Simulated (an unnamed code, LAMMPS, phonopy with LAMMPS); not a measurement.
# WS2 (Tungstenite): what fitted potentials make of the phonons

Wanted: phonons and thermal properties of WS2 (Tungstenite) from fitted potentials, beside DFT.

Calculated with the unnamed code; DFT LDA, scalar-relativistic, plane waves, PAW (first level).

The database entry behind the starting cell differs from later determinations by our own check (an axis about 1.4 % long against later determinations), so it need not match the best structure at ambient conditions.

**1. Set-up**

It takes space group P6_3/mmc (No. 194, hexagonal). The conventional cell has a = 3.180 Å, b = 3.180 Å, c = 12.500 Å, α = 90.00°, β = 90.00°, γ = 120.00°. Nearest to W lie 6 S at 2.41 Å. S has 3 W at 2.41 Å nearest. Farther neighbours and most contacts between anions are not listed.

**2. A first look**

A cheap run with smearing and empty bands tells whether the crystal has a gap, which sets the smearing width and the k meshes later on.

File input.yaml:

```yaml
crystal:
  lattice:
    - [3.18, 0.0, 0.0]
    - [-1.59, 2.753960784, 0.0]
    - [0.0, 0.0, 12.5]
  atoms:
    - { symbol: W, position: [0.3333333333, 0.6666666667, 0.25] }
    - { symbol: W, position: [0.6666666667, 0.3333333333, 0.75] }
    - { symbol: S, position: [0.3333333333, 0.6666666667, 0.625] }
    - { symbol: S, position: [0.6666666667, 0.3333333333, 0.125] }
    - { symbol: S, position: [0.3333333333, 0.6666666667, 0.875] }
    - { symbol: S, position: [0.6666666667, 0.3333333333, 0.375] }
kpoints:
  mp_grid: { grid: [6, 6, 2] }
hamiltonian:
  xc: lda
scf:
  occupations: { method: gaussian, width: 0.1 }
output:
  forces: true
  stress: true
  eigenvalues: true
```

Launch:

```bash
$ dft run input.yaml --threads 2 --pin off --max-ram 5120MiB --backend cpu --events-out ev --progress --plain --runs-dir out
```

Numbers of over 12 decimals in the logs are rounded to 6 here.

Log:

```text
Engine: dft, aarch64-unknown-linux-gnu
Pseudopotentials: kind: paw
Pseudopotential: W, paw, valence charge 14, recommended cutoff 420 eV (normal), W.paw
Pseudopotential: S, paw, valence charge 6, recommended cutoff 420 eV (normal), S.paw
Functional definition: SPW92
  exchange = slater_x
  correlation = pw_c
Crystal: 6 atoms, lattice volume = 109.470 Å³
Basis set: ecut = 420 eV, 2129 PW (Γ)
Bands: 32, of which v1, the nominal top of the filled ones, is band 26 counted from 1 (25 counted from 0)
Symmetry: 24 space group operations
Space group: P63/mmc (ITA 194), of the structure as read, at distance tolerance 4.8e-5 Å
k-points: 14 of 72
Non-local potential: W, projectors of the file, l = 0: 3, l = 1: 2, l = 2: 2, l = 3: 1
Non-local potential: S, projectors of the file, l = 0: 2, l = 1: 2, l = 2: 2
PAW form: soft (Blöchl's): semilocal exchange-correlation on the pseudo side does not see the compensation charge
[...]
atom   1  W      0.00000000     0.00000000    -0.00000000
  atom   2  W      0.00000000    -0.00000000     0.00000000
  atom   3  S     -0.00000000     0.00000000     0.35267140
  atom   4  S      0.00000000    -0.00000000     0.35267140
  atom   5  S     -0.00000000     0.00000000    -0.35267140
  atom   6  S     -0.00000000    -0.00000000    -0.35267140
  max |Σ_I F_I| component: 1.11e-16 eV/Å
--- Stress (GPa, compression-positive) ---
       -6.256337       0.000000      -0.000000
        0.000000      -6.256337      -0.000000
       -0.000000      -0.000000      -4.338072
  P = ⅓ Tr σ = -5.6169 GPa (-56.169 kbar)
--- Band table (eV; the first three rows and the last of 14) ---
  k-point 0: bands = [... 22 lower, 8.7348, 9.4764, 9.8464, 10.9933, 13.2212, 13.2212, 13.2290, 13.2290, ... 2 higher]
  k-point 1: bands = [... 22 lower, 8.7136, 8.7136, 10.6876, 10.6876, 13.2184, 13.2184, 13.2184, 13.2184, ... 2 higher]
  k-point 2: bands = [... 22 lower, 8.6997, 9.5679, 9.7864, 10.1795, 12.5158, 12.9785, 13.0375, 13.1764, ... 2 higher]
  k-point 13: bands = [... 22 lower, 7.9975, 7.9975, 10.3103, 10.3103, 12.1222, 12.1222, 13.5523, 13.5523, ... 2 higher]
[key lines of the parts left out:]
SCF converged after 7 iterations
Free energy (F): -23743.292172 eV
Fermi energy:    11.469849 eV
```

Elapsed: 1.2 s, on 2 threads of Arm Neoverse V2, shared host; peak memory 0.35 GiB.

Worked out from the results:

```yaml
pressure: -5.617 GPa
gap_on_the_k_mesh: 0.9711 eV
volume_per_atom: 18.24 Å³
```

A gap of 0.97 eV opens on this mesh, so the crystal is taken as an insulator; the start stands at -5.6 GPa.

**3. Relaxing the cell and atoms**

Harmonic phonons need atoms free of forces, and the cell at zero pressure is wanted, so the reference level first brings cell and atoms to rest.

input.yaml, as its differences from that of step 2:

```diff
@@ -13,3 +13,3 @@
 kpoints:
-  mp_grid: { grid: [6, 6, 2] }
+  mp_grid: { grid: [9, 9, 2] }
 hamiltonian:
@@ -17,3 +17,3 @@
 scf:
-  occupations: { method: gaussian, width: 0.1 }
+  occupations: { method: gaussian, width: 0.02 }
 output:
@@ -22 +22,6 @@
   eigenvalues: true
+relax:
+  adjacent_minimum: "off"
+  f_tol: 0.005
+  max_steps: 80
+  cell: { stress_tol: 0.05 }
```

Log:

```text
[...]
Crystal: 6 atoms, lattice volume = 109.470 Å³
Basis set: ecut = 420 eV, 2129 PW (Γ)
Bands: 32, of which v1, the nominal top of the filled ones, is band 26 counted from 1 (25 counted from 0)
Symmetry: 24 space group operations
[...]
k-points: 24 of 162
[...]
SCF iter   1: F=—  HF=-23743.323720 eV  |F-HF|=—  |Δ(HF+E_count)|=         —  Δρ=1.00e-2  dr2=1.85e-1  ethr=1.77e-3  ⟨swp⟩=6.3  Hψ=3583  notcnv=0
[...]
SCF iter   7: F=-23743.295733 eV  HF=-23743.295733 eV  |F-HF|=2.15e-10  |Δ(HF+E_count)|=   5.15e-8  Δρ=2.56e-6  dr2=9.64e-9  ethr=1.92e-10  ⟨swp⟩=9.5  Hψ=3362  notcnv=0
SCF 1 converged in 7 iterations: F = -23743.295733 eV  dr2 = 9.64e-9
[...]
relax step   1: F+E_penalty+E_count = -23743.29573302 eV  Δ(F+E_penalty+E_count) = +0.000e0 eV  max|allowed force component| = 3.571e-1 eV/Å  Δτ_max = 0.0000 Å  P = -5.622 GPa  Ω = 109.470 Å³  (7 SCF iters, dr2 threshold 1.00e-7 eV, accepted)
[...]
relax step   2: F+E_penalty+E_count = -23743.21556033 eV  Δ(F+E_penalty+E_count) = +8.017e-2 eV  max|allowed force component| = 2.318e-1 eV/Å  Δτ_max = 0.0911 Å  P = +5.492 GPa  Ω = 97.160 Å³  energy of the carried Pulay correction = +1.936e-3 eV  (6 SCF iters, dr2 threshold 6.00e-7 eV, rejected (line search))
[...]
relax step   4: F+E_penalty+E_count = -23743.38132190 eV  Δ(F+E_penalty+E_count) = -3.288e-3 eV  max|allowed force component| = 2.927e-2 eV/Å  Δτ_max = 0.0095 Å  P = +0.016 GPa  Ω = 102.685 Å³  energy of the carried Pulay correction = +1.039e-3 eV  (5 SCF iters, dr2 threshold 6.00e-7 eV, accepted)
[...]
relax step   6: F+E_penalty+E_count = -23743.38148805 eV  Δ(F+E_penalty+E_count) = -2.353e-5 eV  max|allowed force component| = 7.598e-5 eV/Å  Δτ_max = 0.0014 Å  P = -0.000 GPa  Ω = 102.970 Å³  energy of the carried Pulay correction = +9.942e-4 eV  (5 SCF iters, dr2 threshold 6.35e-9 eV, accepted)
[...]
relax step   7: F+E_penalty+E_count = -23743.38056748 eV  Δ(F+E_penalty+E_count) = +9.206e-4 eV  max|allowed force component| = 9.723e-5 eV/Å  Δτ_max = 0.0000 Å  P = -0.003 GPa  Ω = 102.970 Å³  stress off target by 5.78e-3 GPa  SCF on the basis re-selected at this cell (its energy is not comparable with the rows above)  (5 SCF iters)
basis re-selected at this cell: Δ(F+E_penalty+E_count) = +9.206e-4 eV, ΔP = -0.003 GPa vs the last step (what re-selecting the basis moved, of the pressure what is left beyond the Pulay correction that the steps carried, after the strain that the cell walked since its last selection, with what the two solves' SCF thresholds leave and, on support functions, any second-order correction that the steps lacked; it is no m [...]
SCF converged after 5 iterations
Free energy (F): -23743.380567 eV
[...]
Internal energy: -23743.380567 eV  (E = F + TS)
E sigma→0 (E₀):  -23743.380567 eV
Fermi energy:    12.531857 eV
[...]
--- Forces (eV/Å), atoms counted from 1 ---
  atom   1  W     -0.00000000    -0.00000000    -0.00000000
  atom   2  W      0.00000000     0.00000000     0.00000000
  atom   3  S     -0.00000000    -0.00000000    -0.00009723
  atom   4  S      0.00000000    -0.00000000    -0.00009723
  atom   5  S     -0.00000000    -0.00000000     0.00009723
  atom   6  S      0.00000000    -0.00000000     0.00009723
  max |Σ_I F_I| component: 6.94e-18 eV/Å
--- Stress (GPa, compression-positive) ---
       -0.002088       0.000000      -0.000000
       -0.000000      -0.002088      -0.000000
       -0.000000      -0.000000      -0.005779
  P = ⅓ Tr σ = -0.0033 GPa (-0.033 kbar)
--- Band table (eV; the first three rows and the last of 24) ---
  k-point 0: bands = [... 22 lower, 9.8068, 10.6046, 10.6495, 12.0536, 14.3641, 14.3641, 14.3739, 14.3739, ... 2 higher]
  k-point 1: bands = [... 22 lower, 9.7767, 9.7767, 11.7195, 11.7195, 14.3559, 14.3559, 14.3559, 14.3559, ... 2 higher]
  k-point 2: bands = [... 22 lower, 9.7969, 10.6824, 10.7862, 11.6295, 14.0275, 14.2000, 14.2307, 14.3253, ... 2 higher]
  k-point 23: bands = [... 22 lower, 8.8891, 8.8891, 11.3058, 11.3058, 13.3250, 13.3250, 14.4966, 14.4966, ... 2 higher]
--- Relaxed structure (6 steps of the walk, 5 accepted, 1 SCFs on fresh bases) ---
  F+E_penalty+E_count = -23743.38056748 eV   max|allowed force component| = 9.723e-5 eV/Å   (the final SCF, on the basis selected at the relaxed cell)
  cell:  # Å, volume = 102.9698 Å³
    - [3.126792, 0, 0]
    - [-1.563396, 2.707882, 0]
    - [0, 0, 12.161338]
  atoms:
    - { symbol: W, position: [0.333333, 0.666667, 0.25] }
    - { symbol: W, position: [0.666667, 0.333333, 0.750000] }
    - { symbol: S, position: [0.333333, 0.666667, 0.621555] }
    - { symbol: S, position: [0.666667, 0.333333, 0.121555] }
    - { symbol: S, position: [0.333333, 0.666667, 0.878445] }
    - { symbol: S, position: [0.666667, 0.333333, 0.378445] }
```

Wall time 13 s (2 threads); peak memory 0.4 GiB; 25 s of CPU time.

Relaxation path:

| step | energy less that of the first step (eV) | largest force component (eV/Å) | pressure (GPa) | volume (Å³) |
| --- | --- | --- | --- | --- |
| 1 | 0.0000 | 0.3571 | -5.62 | 109.47 |
| 2 | 0.0802 | 0.2318 | 5.49 | 97.16 |
| 3 | -0.0823 | 0.1465 | -1.22 | 103.96 |
| 4 | -0.0856 | 0.0293 | 0.02 | 102.69 |
| 5 | -0.0857 | 0.0090 | 0.04 | 103.03 |
| 6 | -0.0858 | 0.0001 | 0.00 | 102.97 |
| 7* | -0.0848 | 0.0001 | 0.00 | 102.97 |

Relaxation steps marked * repeat the geometry before them on a plane-wave basis chosen anew for their cell, so energy and pressure can jump there. Relaxation step 2 was tried and not accepted.

The run keeps the 24 symmetry operations that it works with, so distortions that break them were not tested.

| conventional cell, symmetrised | before | after | change |
| --- | --- | --- | --- |
| a (Å) | 3.180 | 3.127 | -1.7 % |
| b (Å) | 3.180 | 3.127 | -1.7 % |
| c (Å) | 12.500 | 12.161 | -2.7 % |
| volume (Å³/atom) | 18.24 | 17.16 | -5.9 % |

The atoms that moved most (Å, as changes of fractional coordinates times the final cell):

| atom | dx | dy | dz | length |
| --- | --- | --- | --- | --- |
| S5 | 0.000 | 0.000 | 0.042 | 0.042 |
| S4 | 0.000 | 0.000 | -0.042 | 0.042 |
| S6 | 0.000 | 0.000 | 0.042 | 0.042 |
| S3 | 0.000 | 0.000 | -0.042 | 0.042 |

The relaxed structure:

```xyz
6
Lattice="3.1268 0.0000 0.0000 -1.5634 2.7079 0.0000 0.0000 0.0000 12.1613" Properties=species:S:1:pos:R:3 pbc="T T T"
W     0.0000    1.8053    3.0403
W     1.5634    0.9026    9.1210
S     0.0000    1.8053    7.5589
S     1.5634    0.9026    1.4783
S     0.0000    1.8053   10.6831
S     1.5634    0.9026    4.6024
```

Worked out from the results:

```yaml
pressure: -0.003318 GPa
gap_on_the_k_mesh: 0.9575 eV
volume_per_atom: 17.16 Å³
```

**4. Tight relaxation**

Linear response wants forces and stress near zero, so the relaxation is tightened. Mesh or smearing change with it, which can move the cell a little.

File input.yaml:

```yaml
crystal:
  lattice:
    - [3.1267922652, 0.0, 0.0]
    - [-1.5633961326, 2.707881534, 0.0]
    - [0.0, 0.0, 12.1613379138]
  atoms:
    - { symbol: W, position: [0.3333333333, 0.6666666667, 0.25] }
    - { symbol: W, position: [0.6666666667, 0.3333333333, 0.75] }
    - { symbol: S, position: [0.3333333333, 0.6666666667, 0.6215548413] }
    - { symbol: S, position: [0.6666666667, 0.3333333333, 0.1215548413] }
    - { symbol: S, position: [0.3333333333, 0.6666666667, 0.8784451587] }
    - { symbol: S, position: [0.6666666667, 0.3333333333, 0.3784451587] }
kpoints:
  mp_grid: { grid: [9, 9, 2] }
hamiltonian:
  xc: lda
scf:
  occupations: { method: fixed }
output:
  forces: true
  stress: true
  eigenvalues: true
  write_density: true
  write_potential: true
  elf: true
  volumetric_format: npy
relax:
  adjacent_minimum: "off"
  f_tol: 0.001
  max_steps: 60
  cell: { stress_tol: 0.01 }
```

Log:

```text
[...]
Crystal: 6 atoms, lattice volume = 102.970 Å³
Basis set: ecut = 420 eV, 2009 PW (Γ)
Bands: 32, of which v1, the nominal top of the filled ones, is band 26 counted from 1 (25 counted from 0)
Symmetry: 24 space group operations
[...]
k-points: 24 of 162
[...]
SCF iter   1: F=—  HF=-23743.404805 eV  |F-HF|=—  |Δ(HF+E_count)|=         —  Δρ=9.95e-3  dr2=1.50e-1  ethr=1.77e-3  ⟨swp⟩=5.0  Hψ=3086  notcnv=0  defer=67
[...]
SCF iter   7: F=-23743.380567 eV  HF=-23743.380567 eV  |F-HF|=1.96e-9  |Δ(HF+E_count)|=  6.84e-10  Δρ=2.60e-6  dr2=8.35e-9  ethr=1.92e-10  ⟨swp⟩=15.2  Hψ=6387  notcnv=0
SCF 1 converged in 7 iterations: F = -23743.380567 eV  dr2 = 8.35e-9
[...]
relax step   1: F+E_penalty+E_count = -23743.38056748 eV  Δ(F+E_penalty+E_count) = +0.000e0 eV  max|allowed force component| = 8.838e-5 eV/Å  Δτ_max = 0.0000 Å  P = -0.003 GPa  Ω = 102.970 Å³  (7 SCF iters, dr2 threshold 1.00e-7 eV, accepted)
[...]
eigensolver tolerance schedule: the retry pair's looser diagonalisation over-reported the residual by 8184.16 of it (diagonalisation noise at 0.76 of the residual, at the tolerance the schedule requests for it); recorded, not acted on — ethr = c·dr2/N_el stays at c = 1.0e-1
[...]
SCF 2 converged in 6 iterations: F = -23743.380567 eV  dr2 = 1.63e-12
relax step   2: F+E_penalty+E_count = -23743.38056748 eV  Δ(F+E_penalty+E_count) = -7.567e-10 eV  max|allowed force component| = 9.742e-5 eV/Å  Δτ_max = 0.0000 Å  P = -0.003 GPa  Ω = 102.970 Å³  stress off target by 5.78e-3 GPa  SCF on the basis re-selected at this cell (its energy is not comparable with the rows above)  (6 SCF iters)
basis re-selected at this cell: Δ(F+E_penalty+E_count) = -7.567e-10 eV, ΔP = -0.000 GPa vs the last step (what re-selecting the basis moved, of the pressure what is left beyond the Pulay correction that the steps carried, after the strain that the cell walked since its last selection, with what the two solves' SCF thresholds leave and, on support functions, any second-order correction that the steps lacked; it is no  [...]
SCF converged after 6 iterations
Free energy (F): -23743.380567 eV
[...]
Internal energy: -23743.380567 eV  (E = F + TS)
E sigma→0 (E₀):  -23743.380567 eV
Fermi energy:    12.053639 eV
[...]
--- Forces (eV/Å), atoms counted from 1 ---
  atom   1  W      0.00000000     0.00000000     0.00000000
  atom   2  W      0.00000000    -0.00000000     0.00000000
  atom   3  S      0.00000000     0.00000000    -0.00009742
  atom   4  S     -0.00000000    -0.00000000    -0.00009742
  atom   5  S      0.00000000     0.00000000     0.00009742
  atom   6  S      0.00000000    -0.00000000     0.00009742
  max |Σ_I F_I| component: 4.63e-18 eV/Å
--- Stress (GPa, compression-positive) ---
       -0.002080       0.000000       0.000000
        0.000000      -0.002080       0.000000
        0.000000       0.000000      -0.005775
  P = ⅓ Tr σ = -0.0033 GPa (-0.033 kbar)
--- Band table (eV; the first three rows and the last of 24) ---
  k-point 0: bands = [... 22 lower, 9.8068, 10.6046, 10.6495, 12.0536, 14.3641, 14.3641, 14.3739, 14.3739, ... 2 higher]
  k-point 1: bands = [... 22 lower, 9.7767, 9.7767, 11.7195, 11.7195, 14.3559, 14.3559, 14.3559, 14.3559, ... 2 higher]
  k-point 2: bands = [... 22 lower, 9.7969, 10.6824, 10.7862, 11.6295, 14.0275, 14.2000, 14.2307, 14.3253, ... 2 higher]
  k-point 23: bands = [... 22 lower, 8.8891, 8.8891, 11.3058, 11.3058, 13.3250, 13.3250, 14.4966, 14.4966, ... 2 higher]
--- Relaxed structure (1 steps of the walk, 1 accepted, 1 SCFs on fresh bases) ---
[...]
cell:  # Å, volume = 102.9698 Å³
    - [3.126792, 0.0, 0.0]
    - [-1.563396, 2.707882, 0.0]
    - [0.0, 0.0, 12.1613379138]
  atoms:
    - { symbol: W, position: [0.333333, 0.666667, 0.250000] }
    - { symbol: W, position: [0.666667, 0.333333, 0.75] }
    - { symbol: S, position: [0.333333, 0.666667, 0.621555] }
    - { symbol: S, position: [0.666667, 0.333333, 0.121555] }
    - { symbol: S, position: [0.333333, 0.666667, 0.878445] }
    - { symbol: S, position: [0.666667, 0.333333, 0.3784451587] }
```

It took 4.3 s on 2 threads; peak memory 0.39 GiB.

Little changed from the start: no atom moved by 0.005 Å and no cell edge by 0.1 %.

Numbers from this step:

* pressure: -0.003312 GPa

The pressure is down to 0.003 GPa, small enough for phonons.

[end of part 1 of 4]

[Host names and launcher messages were left out of these logs when they were recorded.]

[Logs are printed without paths, hosts, clocks, repeated set-up lines and the standing remarks that a program may print on its own settings, such as how far it seeks lower states.]

[Hosts, paths, dates, database ids (printed as entryN), source tags and the programs' standing remarks are cut or masked in the printed files.]
